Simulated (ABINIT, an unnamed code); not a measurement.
# CsBH4 (F-43m): G0W0 with ABINIT, start to end, part 3 of 3

How does a plane-wave GW calculation on CsBH4 (F-43m) run from the first input to the gap?

ABINIT 10.8.3.22 (patched build); LDA and many-body steps on it, plane waves. Known limits of the many-body steps: not at the basis limit; no spin-orbit coupling; coarse k mesh.

So far. Step 4 (Empty states on the mesh, 2×2×2 mesh, 184 bands): On this mesh the gap is 5.297 eV. Step 5 (Screening, 2×2×2 mesh, 168 bands, screening to 176.9 eV): Local fields lower ε∞ by 14 %. On a Γ-centred mesh this coarse the value itself is usually too large, while a short band sum pulls it down.

### Step 6. Self-energy, 2×2×2 mesh, 168 bands, screening to 176.9 eV

The self-energy is evaluated for the states that the input lists, and the levels follow from it, in one-shot runs by the linearised quasiparticle equation.

This step: G0W0 on LDA, plane waves, norm-conserving pseudopotentials.

The input, run.abi:

```
acell 3*1.0 Angstrom
rprim 
  0.000000000000 3.665985860000 3.665985860000
  3.665985860000 0.000000000000 3.665985860000
  3.665985860000 3.665985860000 0.000000000000
ntypat 3
znucl 55 5 1
natom 6
typat 1 2 3 3 3 3
xred 
  0.000000000000 0.000000000000 0.000000000000
  0.500000000000 0.500000000000 0.500000000000
  0.596621622500 0.596621622500 0.596621622500
  0.210135132500 0.596621622500 0.596621622500
  0.596621622500 0.596621622500 0.210135132500
  0.596621622500 0.210135132500 0.596621622500
pp_dirpath "pseudos"
pseudos "Cs.upf, B.upf, H.upf"
ecut 34
ngkpt 2 2 2
nshiftk 1
shiftk 0 0 0
kptopt 1
chksymbreak 0
istwfk *1
occopt 1
irdwfk 1
optdriver 4
nband 168
gwcalctyp 0
ecutsigx 34
symsigma 1
nkptgw 2
kptgw 
  0.5000000000 0.5000000000 0.0000000000
  0.0000000000 0.0000000000 0.0000000000
bdgw 
  7 10
  6 12
ecuteps 6.5
irdscr 1
ppmodel 1
indata_prefix "in"
outdata_prefix "out"
tmpdata_prefix "tmp"
```

Launch:

```
abinit run.abi > log
```

Numbers of over 12 decimals in the logs are rounded to 6 here.

The program printed:

```text
.Version 10.8.3.22 of ABINIT. v10.8.2 released Aug 2026.

 Symmetries : space group F-4 3 m (#216); Bravais cF (face-center cubic)
[... echo of the input left out ...]
== DATASET  1 ==================================================================
-   mpi_nproc: 1, omp_nthreads: -1 (-1 if OMP is not activated)

--- !DatasetInfo
iteration_state: {dtset: 1, }
dimensions: {natom: 6, nkpt: 3, mband: 168, nsppol: 1, nspinor: 1, nspden: 1, mpw: 6346, }
cutoff_energies: {ecut:  34.0, pawecutdg:  -1.0, }
electrons: {nelect:   1.60000000E+01, charge:   0.00000000E+00, occopt:   1.00000000E+00, tsmear:   1.00000000E-02, }

 SIGMA: Calculation of the GW corrections

 Based on a program developped by R.W. Godby, V. Olevano, G. Onida, and L. Reining.
 Incorporated in ABINIT by V. Olevano, G.-M. Rignanese, and M. Torrent.
.Using double precision arithmetic ; gwpc =  8

[... cell and pseudopotentials left out ...]
--------------------------------------------------------------------------------

 ==== K-mesh for the wavefunctions ====
 Number of points in the irreducible wedge :     3
[... list of points left out ...]
 Together with 24 symmetry operations and time-reversal symmetry
 yields     8 points in the full Brillouin Zone.

 ==== Q-mesh for screening function ====
 Number of points in the irreducible wedge :     3
[... list of points left out ...]
 Together with 24 symmetry operations and time-reversal symmetry
 yields     8 points in the full Brillouin Zone.

 vcoul_init : cutoff-mode = AUXILIARY_FUNCTION
 q-points for optical limit:   1
     1)      0.000010    0.000020    0.000030
 setmesh: FFT mesh size selected  =    54x   54x   54
          total number of points  =       157464

 Number of electrons calculated from density =   16.0000; Expected =   16.0000
 average of density, n =  0.024061
 r_s =    2.1488
 omega_plasma =   14.9629 [eV]

 === KS Band Gaps ===
  >>>> For spin  1
   Minimum direct gap =   5.2971 [eV], located at k-point      :   0.5000  0.5000  0.0000
   Fundamental gap    =   5.2971 [eV], Top of valence bands at :   0.5000  0.5000  0.0000
                                       Bottom of conduction at :   0.5000  0.5000  0.0000
 SIGMA fundamental parameters:
 PLASMON POLE MODEL  1
 number of plane-waves for SigmaX                 6231
 number of plane-waves for SigmaC and W            531
 number of plane-waves for wavefunctions          6231
 number of bands                                   168
 number of independent spin polarizations            1
 number of spinorial components                      1
 number of k-points in IBZ                           3
 number of q-points in IBZ                           3
 number of symmetry operations                      24
 number of k-points in BZ                            8
 number of q-points in BZ                            8
 number of frequencies for dSigma/dE                 9
 frequency step for dSigma/dE [eV]                0.25
 number of omega for Sigma on real axis              0
 max omega for Sigma on real axis  [eV]           0.00
 zcut for avoiding poles [eV]                     0.10

 EPSILON^-1 parameters (SCR file):
 dimension of the eps^-1 matrix on file            531
 dimension of the eps^-1 matrix used               531
 number of plane-waves for wavefunctions          6231
 number of bands                                   168
 number of q-points in IBZ                           3
 number of frequencies                               2
 number of real frequencies                          1
 number of imag frequencies                          1

 matrix elements of self-energy operator (all in [eV])

 Perturbative Calculation

--- !SelfEnergy_ee
iteration_state: {dtset: 1, }
kpoint     : [   0.500,    0.500,    0.000, ]
spin       : 1
KS_gap     :    5.297
QP_gap     :    8.145
Delta_QP_KS:    2.848
data: !SigmaeeData |
     Band     E0 <VxcDFT>   SigX SigC(E0)      Z dSigC/dE  Sig(E)    E-E0       E
        7  -1.916 -12.132 -15.856   1.768   0.807  -0.240 -13.710  -1.578  -3.494
        8  -1.916 -12.132 -15.856   1.768   0.807  -0.240 -13.710  -1.578  -3.494
        9   3.381  -6.841  -2.774  -2.603   0.868  -0.153  -5.571   1.270   4.651
       10   5.981  -7.806  -3.071  -3.000   0.858  -0.166  -6.318   1.488   7.468

--- !SelfEnergy_ee
iteration_state: {dtset: 1, }
kpoint     : [   0.000,    0.000,    0.000, ]
spin       : 1
KS_gap     :    5.702
QP_gap     :    8.590
Delta_QP_KS:    2.888
data: !SigmaeeData |
     Band     E0 <VxcDFT>   SigX SigC(E0)      Z dSigC/dE  Sig(E)    E-E0       E
        6  -1.942 -12.060 -15.855   1.818   0.805  -0.242 -13.652  -1.592  -3.534
        7  -1.942 -12.060 -15.855   1.818   0.805  -0.242 -13.652  -1.592  -3.534
        8  -1.942 -12.060 -15.855   1.818   0.805  -0.242 -13.652  -1.592  -3.534
        9   3.759  -7.386  -3.113  -2.765   0.859  -0.164  -6.090   1.296   5.056
       10   4.778  -7.622  -3.174  -2.765   0.862  -0.160  -6.171   1.451   6.229
       11   4.778  -7.622  -3.174  -2.765   0.862  -0.160  -6.171   1.451   6.229
       12   4.778  -7.622  -3.174  -2.765   0.862  -0.160  -6.171   1.451   6.229

== END DATASET(S) ==============================================================
================================================================================

 -outvars: echo values of variables after computation  --------
           etotal      0.0000000000E+00
            nband         168
             nkpt           3
          spgroup         216
 [... the other variables as echoed above ...]

 Calculation completed.
```

Numbers from this step:

```
G0W0 gap on the points computed              : 8.145 eV
starting gap on the mesh                     : 5.297 eV
k of the valence top                         : 0.5, 0.5, 0
k of the conduction bottom                   : 0.5, 0.5, 0
Z at the valence top                         : 0.807
Z at the conduction bottom                   : 0.868
least direct G0W0 gap on the computed points : 8.145 eV
```

The gap on the mesh goes from 5.30 eV to 8.14 eV, a correction of +2.85 eV.

Limits: finite bands, cutoff and mesh; no spin-orbit coupling; coarse k mesh. v1 is the top filled band, c1 the lowest empty one. The levels before and after the correction (eV, zero at the valence-band top of each column):

```csv
,conduction bottom,valence top
Kohn-Sham,5.30,0.00
G0W0,8.14,0.00
```

```csv
,level,energy (eV)
Kohn-Sham,(0.5 0.5 0) v2-v1,0.000
Kohn-Sham,(0.5 0.5 0) c1,5.297
Kohn-Sham,(0.5 0.5 0) c2,7.897
G0W0,(0.5 0.5 0) v2-v1,0.000
G0W0,(0.5 0.5 0) c1,8.145
G0W0,(0.5 0.5 0) c2,10.962
```

### Step 8. Summary of results

* LDA gap: 5.30 eV, direct
* G0W0 gap on the mesh: 8.14 eV
* GW settings: 2×2×2 mesh, 168 bands, screening to 176.9 eV, Godby-Needs plasmon pole
* known limits: not at the basis limit; no spin-orbit coupling; coarse k mesh

What this shows: G0W0 moves the gap on the mesh from 5.30 eV to 8.14 eV (+2.85 eV), with Z of 0.81 and 0.87 at the edges. Local fields lower the RPA ε∞ on this mesh from 2.74 to 2.35; a Γ-centred mesh this coarse tends to raise both, most where the direct gap is narrow, while a short band sum lowers them. Only 2 of the mesh's irreducible points were corrected, so a valley elsewhere could overtake. Bands and cutoff are finite, so the gap is not at the basis limit. The miss can reach some tenths of an eV and take either sign; the mesh is an error of its own. In the G0W0 run levels were corrected at 2 k points alone, so a gap called «on the mesh» is the least over those, and an edge elsewhere would be missed. The 2×2×2 mesh is coarse for this cell, which bears on the long-range parts of exchange and screening. The many-body steps are scalar-relativistic: spin-orbit coupling is not in them.

[Paths, hosts, dates, memory and timing lines, banners, echoed tables and standing remarks are left out of the program output.]

[Logs are printed without paths, hosts, clocks, repeated set-up lines and the standing remarks that a program may print on its own settings, such as how far it seeks lower states.]

[Runs of the session that timed out or met a known fault of the program may be left out.]

[Hosts, paths, dates, database ids (printed as entryN), source tags and the programs' standing remarks are cut or masked in the printed files.]

[G0W0 gaps are taken among the corrected bands and points alone; a level outside them can change the order at an edge.]

[Where the unnamed code stands beside ABINIT at settings called matched, ABINIT's density can come from a denser mesh and the files from another edition; pairs whose starting gaps differed by over 0.03 eV were left out, so agreement reads better than it is.]
